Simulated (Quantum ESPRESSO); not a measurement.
# The valence band of TiS2 as photoemission sees it, part 16 of 22

Wanted: projected DOS of TiS2, weighted into photoemission and X-ray emission spectra, at several levels of theory.

Quantum ESPRESSO 7.5; DFT, PBE, plane waves, ultrasoft GBRV pseudopotentials, scalar-relativistic (the session's first sound run).

So far. Step 13 (With PBEsol: bands): Of the bands kept, 3 cross the Fermi level on this path. Step 14 (Another Hubbard U: self-consistent run): The run ends at a pressure of 7.71 GPa, with forces up to 0.18 eV/Å.

The database entry behind the starting cell is an old determination (1949), so it need not match the best structure at ambient conditions.

### 17. Another Hubbard U: bands

Level of this step: DFT, PBE+U, plane waves, ultrasoft GBRV pseudopotentials, scalar-relativistic (Quantum ESPRESSO).

The bands are solved at chosen points on the fixed potential.

The input, bands.in:

```
&control
  calculation = 'bands'
  prefix = 'pes'
  outdir = './tmp'
  pseudo_dir = './pp'
  verbosity = 'high'
/
&system
  ibrav = 0
  nat = 3
  ntyp = 2
  ecutwfc = 40.0
  ecutrho = 200.0
  occupations = 'smearing'
  nbnd = 22
  smearing = 'fd'
  degauss = 0.00147
/
&electrons
  conv_thr = 1.8e-08
  mixing_beta = 0.5
  electron_maxstep = 120
  diago_full_acc = .true.
/
ATOMIC_SPECIES
Ti 47.8670 ti_pbe_v1.4.uspp.F.UPF
S 32.0600 s_pbe_v1.4.uspp.F.UPF
CELL_PARAMETERS angstrom
 3.412000000 0.000000000 0.000000000
 -1.706000000 2.954878678 0.000000000
 0.000000000 0.000000000 5.695000000
ATOMIC_POSITIONS crystal
Ti 0.000000000 0.000000000 0.000000000
S 0.666666667 0.333333333 0.750000000
S 0.333333333 0.666666667 0.250000000
K_POINTS crystal
93
 0.00000000 0.00000000 0.00000000 1
 0.05000000 0.00000000 0.00000000 1
 0.10000000 0.00000000 0.00000000 1
 0.15000000 0.00000000 0.00000000 1
 0.20000000 0.00000000 0.00000000 1
 0.25000000 0.00000000 0.00000000 1
 ! [... 85 more points ...]
 0.33333300 0.33333300 0.05000000 1
 0.33333300 0.33333300 0.00000000 1
HUBBARD (ortho-atomic)
U Ti-3d 7.2
```

Launch:

```console
$ OMP_NUM_THREADS=1 mpirun -n 4 pw.x -nk 4 -in bands.in > bands.out
```

What it wrote:

```text
[banner, memory and clock lines left out]
Program PWSCF v.7.5 starts

          URL

     Atomic positions and unit cell read from directory:
     ./tmp/pes.save/

     Message from routine setup:
     using ibrav=0 with symmetry is DISCOURAGED, use correct ibrav instead

     G-vector sticks info

     bravais-lattice index     =            0
     lattice parameter (alat)  =       6.4477  a.u.
     unit-cell volume          =     387.4708 (a.u.)^3
     number of atoms/cell      =            3
     number of atomic types    =            2
     number of electrons       =        24.00
     number of Kohn-Sham states=           22
     kinetic-energy cutoff     =      40.0000  Ry
     charge density cutoff     =     200.0000  Ry
     Exchange-correlation=  SLA  PW   PBX  PBC
                           (   1   4   3   4   0   0   0)
     Hubbard projectors: ortho-atomic
     Hubbard parameters of DFT+U (Dudarev formulation) in eV:
     U(Ti-3d) =  7.2000

     Internal variables: lda_plus_u =T, lda_plus_u_kind = 0

     Internal variables: orbital_resolved =F, hub_pot_fix =F, apply_U = F

     celldm(1)=   6.447746  celldm(2)=   0.000000  celldm(3)=   0.000000
     celldm(4)=   0.000000  celldm(5)=   0.000000  celldm(6)=   0.000000

     crystal axes: (cart. coord. in units of alat)
               a(1) = (   1.000000   0.000000   0.000000 )
               a(2) = (  -0.500000   0.866025   0.000000 )
               a(3) = (   0.000000   0.000000   1.669109 )

     reciprocal axes: (cart. coord. in units 2 pi/alat)
               b(1) = (  1.000000  0.577350 -0.000000 )
               b(2) = (  0.000000  1.154701  0.000000 )
               b(3) = (  0.000000 -0.000000  0.599122 )

     PseudoPot. # 1 for Ti read from file:
     ./pp/ti_pbe_v1.4.uspp.F.UPF
     Pseudo is Ultrasoft + core correction, Zval = 12.0
     Generated by new atomic code, or converted to UPF format
     Using radial grid of  851 points,  6 beta functions with:
                l(1) =   0
                l(2) =   0
                l(3) =   1
                l(4) =   1
                l(5) =   2
                l(6) =   2
     Q(r) pseudized with  6 coefficients,  rinner =    1.000   1.000   1.000
                                                       1.000   1.000

     PseudoPot. # 2 for S  read from file:
     ./pp/s_pbe_v1.4.uspp.F.UPF
     Pseudo is Ultrasoft + core correction, Zval =  6.0
     Generated by new atomic code, or converted to UPF format
     Using radial grid of  907 points,  6 beta functions with:
                l(1) =   0
                l(2) =   0
                l(3) =   1
                l(4) =   1
                l(5) =   2
                l(6) =   2
     Q(r) pseudized with  8 coefficients,  rinner =    1.300   1.300   1.300
                                                       1.300   1.300

     atomic species   valence    mass     pseudopotential
     Ti               12.00    47.86700     Ti( 1.00)
     S                 6.00    32.06000     S ( 1.00)

     12 Sym. Ops., with inversion, found

                                    s                        frac. trans.

      isym =  1     identity

 cryst.   s( 1) = (     1          0          0      )
                  (     0          1          0      )
                  (     0          0          1      )

 cart.    s( 1) = (  1.0000000  0.0000000  0.0000000 )
                  (  0.0000000  1.0000000  0.0000000 )
                  (  0.0000000  0.0000000  1.0000000 )

      isym =  2     180 deg rotation - cart. axis [1,0,0]

 cryst.   s( 2) = (     1          0          0      )
                  (    -1         -1          0      )
                  (     0          0         -1      )

 cart.    s( 2) = (  1.0000000  0.0000000  0.0000000 )
                  (  0.0000000 -1.0000000  0.0000000 )
                  (  0.0000000  0.0000000 -1.0000000 )

      isym =  3     120 deg rotation - cryst. axis [0,0,1]

 cryst.   s( 3) = (     0          1          0      )
                  (    -1         -1          0      )
                  (     0          0          1      )

 cart.    s( 3) = ( -0.5000000 -0.8660254  0.0000000 )
                  (  0.8660254 -0.5000000  0.0000000 )
                  (  0.0000000  0.0000000  1.0000000 )

      isym =  4     120 deg rotation - cryst. axis [0,0,-1]

 cryst.   s( 4) = (    -1         -1          0      )
                  (     1          0          0      )
                  (     0          0          1      )

 cart.    s( 4) = ( -0.5000000  0.8660254  0.0000000 )
                  ( -0.8660254 -0.5000000  0.0000000 )
                  (  0.0000000  0.0000000  1.0000000 )

      isym =  5     180 deg rotation - cryst. axis [0,1,0]

 cryst.   s( 5) = (    -1         -1          0      )
[...]
cart.    s( 5) = ( -0.5000000 -0.8660254  0.0000000 )
[...]
isym =  6     180 deg rotation - cryst. axis [1,1,0]

 cryst.   s( 6) = (     0          1          0      )
[...]
cart.    s( 6) = ( -0.5000000  0.8660254  0.0000000 )
[...]
isym =  7     inversion

 cryst.   s( 7) = (    -1          0          0      )
[...]
cart.    s( 7) = ( -1.0000000  0.0000000  0.0000000 )
[...]
isym =  8     inv. 180 deg rotation - cart. axis [1,0,0]

 cryst.   s( 8) = (    -1          0          0      )
[...]
cart.    s( 8) = ( -1.0000000  0.0000000  0.0000000 )
[...]
isym =  9     inv. 120 deg rotation - cryst. axis [0,0,1]

 cryst.   s( 9) = (     0         -1          0      )
[...]
cart.    s( 9) = (  0.5000000  0.8660254  0.0000000 )
[...]
isym = 10     inv. 120 deg rotation - cryst. axis [0,0,-1]

 cryst.   s(10) = (     1          1          0      )
[...]
cart.    s(10) = (  0.5000000 -0.8660254  0.0000000 )
[...]
isym = 11     inv. 180 deg rotation - cryst. axis [0,1,0]

 cryst.   s(11) = (     1          1          0      )
                  (     0         -1          0      )
                  (     0          0          1      )

 cart.    s(11) = (  0.5000000  0.8660254  0.0000000 )
                  (  0.8660254 -0.5000000  0.0000000 )
                  (  0.0000000  0.0000000  1.0000000 )

      isym = 12     inv. 180 deg rotation - cryst. axis [1,1,0]

 cryst.   s(12) = (     0         -1          0      )
                  (    -1          0          0      )
                  (     0          0          1      )

 cart.    s(12) = (  0.5000000 -0.8660254  0.0000000 )
                  ( -0.8660254 -0.5000000  0.0000000 )
[...]
Dynamical RAM for           G-vectors:       1.16 MB

     Dynamical RAM for          h,s,v(r/c):       0.09 MB

     Dynamical RAM for          <psi|beta>:       0.02 MB

     Dynamical RAM for                 psi:       1.11 MB

     Dynamical RAM for                hpsi:       1.11 MB

     Dynamical RAM for                spsi:       1.11 MB

     Dynamical RAM for      wfcinit/wfcrot:       1.12 MB

     Dynamical RAM for           addusdens:      13.53 MB

     Check: negative core charge=   -0.000003

     The potential is recalculated from file :
     ./tmp/pes.save/charge-density

     negative rho (up, down):  1.778E-03 0.000E+00

     HUBBARD ENERGY =    0.3634  (Ry)

     STARTING HUBBARD OCCUPATIONS:

     =================== HUBBARD OCCUPATIONS ===================
     ------------------------ ATOM    1 ------------------------
     Tr[ns(  1)] =   2.00317
     eigenvalues:
       0.072  0.080  0.080  0.385  0.385
     eigenvectors (columns):
       1.000  0.000 -0.000  0.000 -0.000
      -0.000  0.462  0.338  0.374  0.729
       0.000 -0.338  0.462 -0.729  0.374
      -0.000  0.484 -0.662 -0.509  0.261
       0.000 -0.662 -0.484  0.261  0.509
     occupation matrix ns (before diag.):
       0.072 -0.000 -0.000 -0.000 -0.000
      -0.000  0.285 -0.000  0.000  0.144
      -0.000 -0.000  0.285  0.144  0.000
      -0.000  0.000  0.144  0.180  0.000
      -0.000  0.144  0.000  0.000  0.180

     Number of occupied Hubbard levels =    2.0032

     Atomic wfc used for Hubbard projectors are orthogonalized

     Starting wfcs are   18 randomized atomic wfcs +    4 random wfcs

     Band Structure Calculation
     Davidson diagonalization with overlap

     Computing kpt #:     1  of    24 on this pool

     Computing kpt #:     2  of    24 on this pool

     Computing kpt #:     3  of    24 on this pool

     Computing kpt #:     4  of    24 on this pool

     Computing kpt #:     5  of    24 on this pool

     Computing kpt #:     6  of    24 on this pool

     Computing kpt #:     7  of    24 on this pool

     Computing kpt #:     8  of    24 on this pool

     Computing kpt #:     9  of    24 on this pool

     Computing kpt #:    10  of    24 on this pool

     Computing kpt #:    11  of    24 on this pool

     Computing kpt #:    12  of    24 on this pool

     Computing kpt #:    13  of    24 on this pool

     Computing kpt #:    14  of    24 on this pool

     Computing kpt #:    15  of    24 on this pool

     Computing kpt #:    16  of    24 on this pool

     Computing kpt #:    17  of    24 on this pool

     Computing kpt #:    18  of    24 on this pool

     Computing kpt #:    19  of    24 on this pool

     Computing kpt #:    20  of    24 on this pool

     Computing kpt #:    21  of    24 on this pool

     Computing kpt #:    22  of    24 on this pool

     Computing kpt #:    23  of    24 on this pool

     Computing kpt #:    24  of    24 on this pool

     ethr =  7.50E-11,  avg # of iterations = 48.4

     End of band structure calculation

          k = 0.0000 0.0000 0.0000 (  1677 PWs)   bands (ev):

   -51.3096 -27.4564 -27.4281 -27.4281  -5.7872  -4.0316   2.8380   5.1670
     5.1670   8.0349   8.0985   8.0985   9.8414   9.8414  10.4973  11.4235
    11.4235  13.8834  14.7603  17.3646  17.3646  19.1086

          k = 0.0500 0.0289 0.0000 (  1675 PWs)   bands (ev):

   -51.3093 -27.4559 -27.4309 -27.4287  -5.7569  -4.0240   2.8730   5.1149
     5.1719   7.8761   8.0063   8.0433   9.8732   9.9403  10.5196  11.3428
    11.3911  14.0774  14.8968  17.2915  17.4723  19.1301

          k = 0.1000 0.0577 0.0000 (  1683 PWs)   bands (ev):

   -51.3085 -27.4544 -27.4390 -27.4306  -5.6674  -4.0021   2.9768   4.9763
     5.1857   7.3269   7.7825   8.0323   9.9065  10.1823  10.5819  11.1916
    11.3050  14.5429  15.2658  17.1257  17.7797  19.1624

          k = 0.1500 0.0866 0.0000 (  1671 PWs)   bands (ev):

   -51.3073 -27.4525 -27.4512 -27.4335  -5.5225  -3.9686   3.1458   4.7894
     5.2061   6.6232   7.5079   7.9263   9.9045  10.4777  10.6619  11.1067
    11.1943  15.0478  15.7498  17.0145  18.2339  18.6548

          k = 0.2000 0.1155 0.0000 (  1669 PWs)   bands (ev):

   -51.3058 -27.4677 -27.4489 -27.4372  -5.3291  -3.9277   3.3732   4.5904
     5.2294   5.8733   7.2318   7.6831   9.8749  10.7429  10.7611  11.1148
    11.1314  15.3266  16.1414  17.1699  17.7875  18.4653

          k = 0.2500 0.1443 0.0000 (  1661 PWs)   bands (ev):

   -51.3042 -27.4853 -27.4456 -27.4413  -5.0973  -3.8852   3.6470   4.3985
     5.1520   5.2519   6.9795   7.3286   9.8160  10.8217  10.9087  11.2109
    11.2127  15.2899  16.2045  16.9578  17.7845  18.3574

          k = 0.3000 0.1732 0.0000 (  1655 PWs)   bands (ev):

   -51.3025 -27.5029 -27.4454 -27.4422  -4.8411  -3.8486   3.9175   4.2000
     4.5715   5.2702   6.7645   6.9168   9.7385  10.7675  11.0910  11.2775
    11.4289  15.1153  15.9000  16.4911  18.0816  18.3959

          k = 0.3500 0.2021 0.0000 (  1651 PWs)   bands (ev):

   -51.3009 -27.5188 -27.4491 -27.4392  -4.5788  -3.8269   3.6766   4.3009
     4.3626   5.2825   6.4937   6.5944   9.6603  10.7117  11.2383  11.3215
    11.6249  14.9388  15.4812  16.2370  17.7095  18.4333

          k = 0.4000 0.2309 0.0000 (  1640 PWs)   bands (ev):

[...]
11.7723  14.7841  15.1923  16.0874  17.4190  18.3614

          k = 0.4500 0.2598 0.0000 (  1634 PWs)   bands (ev):

[...]
11.8631  14.6371  15.0900  16.0092  17.2351  18.2437

          k = 0.5000 0.2887 0.0000 (  1638 PWs)   bands (ev):

[...]
11.8937  14.5737  15.0750  15.9856  17.1721  18.1900

          k = 0.4833 0.3175 0.0000 (  1626 PWs)   bands (ev):

[...]
11.8640  14.6518  15.0944  15.9582  17.2023  18.2075

          k = 0.4667 0.3464 0.0000 (  1638 PWs)   bands (ev):

[...]
11.7894  14.8680  15.1309  15.9158  17.2764  18.2598

          k = 0.4500 0.3753 0.0000 (  1642 PWs)   bands (ev):

[...]
11.6983  15.1211  15.1825  15.9561  17.3645  18.3466

          k = 0.4333 0.4041 0.0000 (  1644 PWs)   bands (ev):

[...]
11.6110  15.0277  15.5538  16.1414  17.4456  18.4668

          k = 0.4167 0.4330 0.0000 (  1644 PWs)   bands (ev):

[...]
11.5350  14.8896  15.9454  16.4421  17.5113  18.6179

[...]
k = 0.3333 0.5773 0.2097 (  1650 PWs)   bands (ev):

[...]
11.2517  15.7432  15.8446  15.8446  17.8781  19.0270

          k = 0.3333 0.5773 0.1797 (  1644 PWs)   bands (ev):

[...]
11.2591  15.4355  16.0585  16.0585  18.0817  19.0051

          k = 0.3333 0.5773 0.1498 (  1653 PWs)   bands (ev):

[...]
11.2647  15.1585  16.3050  16.3050  18.2311  18.9787

          k = 0.3333 0.5773 0.1198 (  1650 PWs)   bands (ev):

[...]
11.2687  14.9209  16.5654  16.5654  18.3365  18.9485

          k = 0.3333 0.5773 0.0899 (  1665 PWs)   bands (ev):

   -51.2974 -27.5069 -27.5069 -27.4322  -3.8141  -3.8141   3.7431   3.9407
     3.9407   5.4916   5.5142   5.5142  10.4864  10.4864  10.7597  11.2713
    11.2713  14.7292  16.8176  16.8176  18.4090  18.9161

          k = 0.3333 0.5773 0.0599 (  1650 PWs)   bands (ev):

   -51.2974 -27.5069 -27.5069 -27.4322  -3.8147  -3.8147   3.7087   3.9746
     3.9746   5.4756   5.4756   5.5534  10.4417  10.4417  10.7532  11.2730
    11.2730  14.5884  17.0343  17.0343  18.4565  18.8842

          k = 0.3333 0.5773 0.0300 (  1662 PWs)   bands (ev):

   -51.2974 -27.5069 -27.5069 -27.4322  -3.8150  -3.8150   3.6876   3.9973
     3.9973   5.4498   5.4498   5.5923  10.4140  10.4140  10.7489  11.2738
    11.2738  14.5025  17.1844  17.1844  18.4836  18.8591

          k = 0.3333 0.5773 0.0000 (  1668 PWs)   bands (ev):

   -51.2974 -27.5069 -27.5069 -27.4322  -3.8152  -3.8152   3.6805   4.0053
     4.0053   5.4408   5.4408   5.6056  10.4046  10.4046  10.7474  11.2741
    11.2741  14.4735  17.2386  17.2386  18.4924  18.8493

     XML data file, pseudopotentials, collected wavefunctions

                                        0.00s GPU  (    1286 calls)

     Hubbard U routines
```

It took 9.3 s on 4 MPI ranks of Intel Xeon Platinum 8488C (Sapphire Rapids), shared host.

This step gave:

```
gap on the path              : 1.372 eV
least direct gap on the path : 1.743 eV
valence top on path          : 1.00e-4 eV
```

Electronic bands along the path, in eV, zero at the valence-band maximum; v1 is the highest filled band, c1 the lowest empty one:

| point | v4 | v3 | v2 | v1 | c1 | c2 | c3 | c4 |
| --- | --- | --- | --- | --- | --- | --- | --- | --- |
| Γ | -2.93 | -0.06 | 0.00 | 0.00 | 1.74 | 1.74 | 2.40 | 3.33 |
| halfway | -2.95 | -2.85 | -1.12 | -0.77 | 1.72 | 2.72 | 2.81 | 3.11 |
| M | -2.81 | -2.74 | -2.73 | -1.72 | 1.44 | 2.55 | 2.99 | 3.52 |
| halfway | -3.02 | -2.86 | -2.65 | -2.35 | 2.14 | 2.19 | 2.88 | 3.30 |
| K | -4.09 | -2.66 | -2.66 | -2.49 | 2.31 | 2.31 | 2.65 | 3.18 |
| halfway | -3.40 | -2.74 | -2.02 | -0.81 | 2.13 | 2.46 | 2.62 | 3.15 |
| Γ | -2.93 | -0.06 | 0.00 | 0.00 | 1.74 | 1.74 | 2.40 | 3.33 |
| halfway | -2.91 | -1.10 | -0.09 | -0.09 | 1.76 | 1.76 | 2.67 | 3.44 |
| A | -2.90 | -2.48 | -0.17 | -0.17 | 1.77 | 1.77 | 2.80 | 3.55 |
| halfway | -2.87 | -2.40 | -1.38 | -1.05 | 1.72 | 2.31 | 2.80 | 2.92 |
| L | -2.96 | -2.81 | -1.41 | -1.35 | 1.37 | 2.35 | 3.10 | 3.54 |
| halfway | -3.08 | -2.92 | -2.32 | -1.74 | 1.98 | 2.41 | 3.00 | 3.26 |
| H | -4.00 | -3.15 | -2.35 | -2.35 | 2.70 | 2.79 | 2.79 | 3.13 |
| halfway | -2.80 | -2.25 | -1.93 | -1.38 | 2.26 | 2.29 | 2.49 | 2.70 |
| A | -2.90 | -2.48 | -0.17 | -0.17 | 1.77 | 1.77 | 2.80 | 3.55 |
| jump to L | -2.96 | -2.81 | -1.41 | -1.35 | 1.37 | 2.35 | 3.10 | 3.54 |
| halfway | -2.90 | -2.89 | -1.87 | -1.56 | 1.41 | 2.46 | 3.08 | 3.65 |
| M | -2.81 | -2.74 | -2.73 | -1.72 | 1.44 | 2.55 | 2.99 | 3.52 |
| jump to H | -4.00 | -3.15 | -2.35 | -2.35 | 2.70 | 2.79 | 2.79 | 3.13 |
| halfway | -4.24 | -2.78 | -2.49 | -2.49 | 2.52 | 2.52 | 2.68 | 3.17 |
| K | -4.09 | -2.66 | -2.66 | -2.49 | 2.31 | 2.31 | 2.65 | 3.18 |

On this path the gap is indirect, 1.37 eV, with the valence top at Γ and the conduction bottom at L. The least direct gap is 1.74 eV.

(Continued in part 17 of 22.)

[Logs are printed without paths, hosts, clocks, repeated set-up lines and the standing remarks that a program may print on its own settings, such as how far it seeks lower states.]

[Hosts, paths, dates, database ids (printed as entryN), source tags and the programs' standing remarks are cut or masked in the printed files.]

[Maps of the electrostatic potential energy from the unnamed code leave out the sawtooth potential of an applied field or a dipole correction, so their vacuum need not be flat; work functions include it.]

[Peak lists hold at most the 14 tallest peaks of each spectrum; further lines can be left out.]
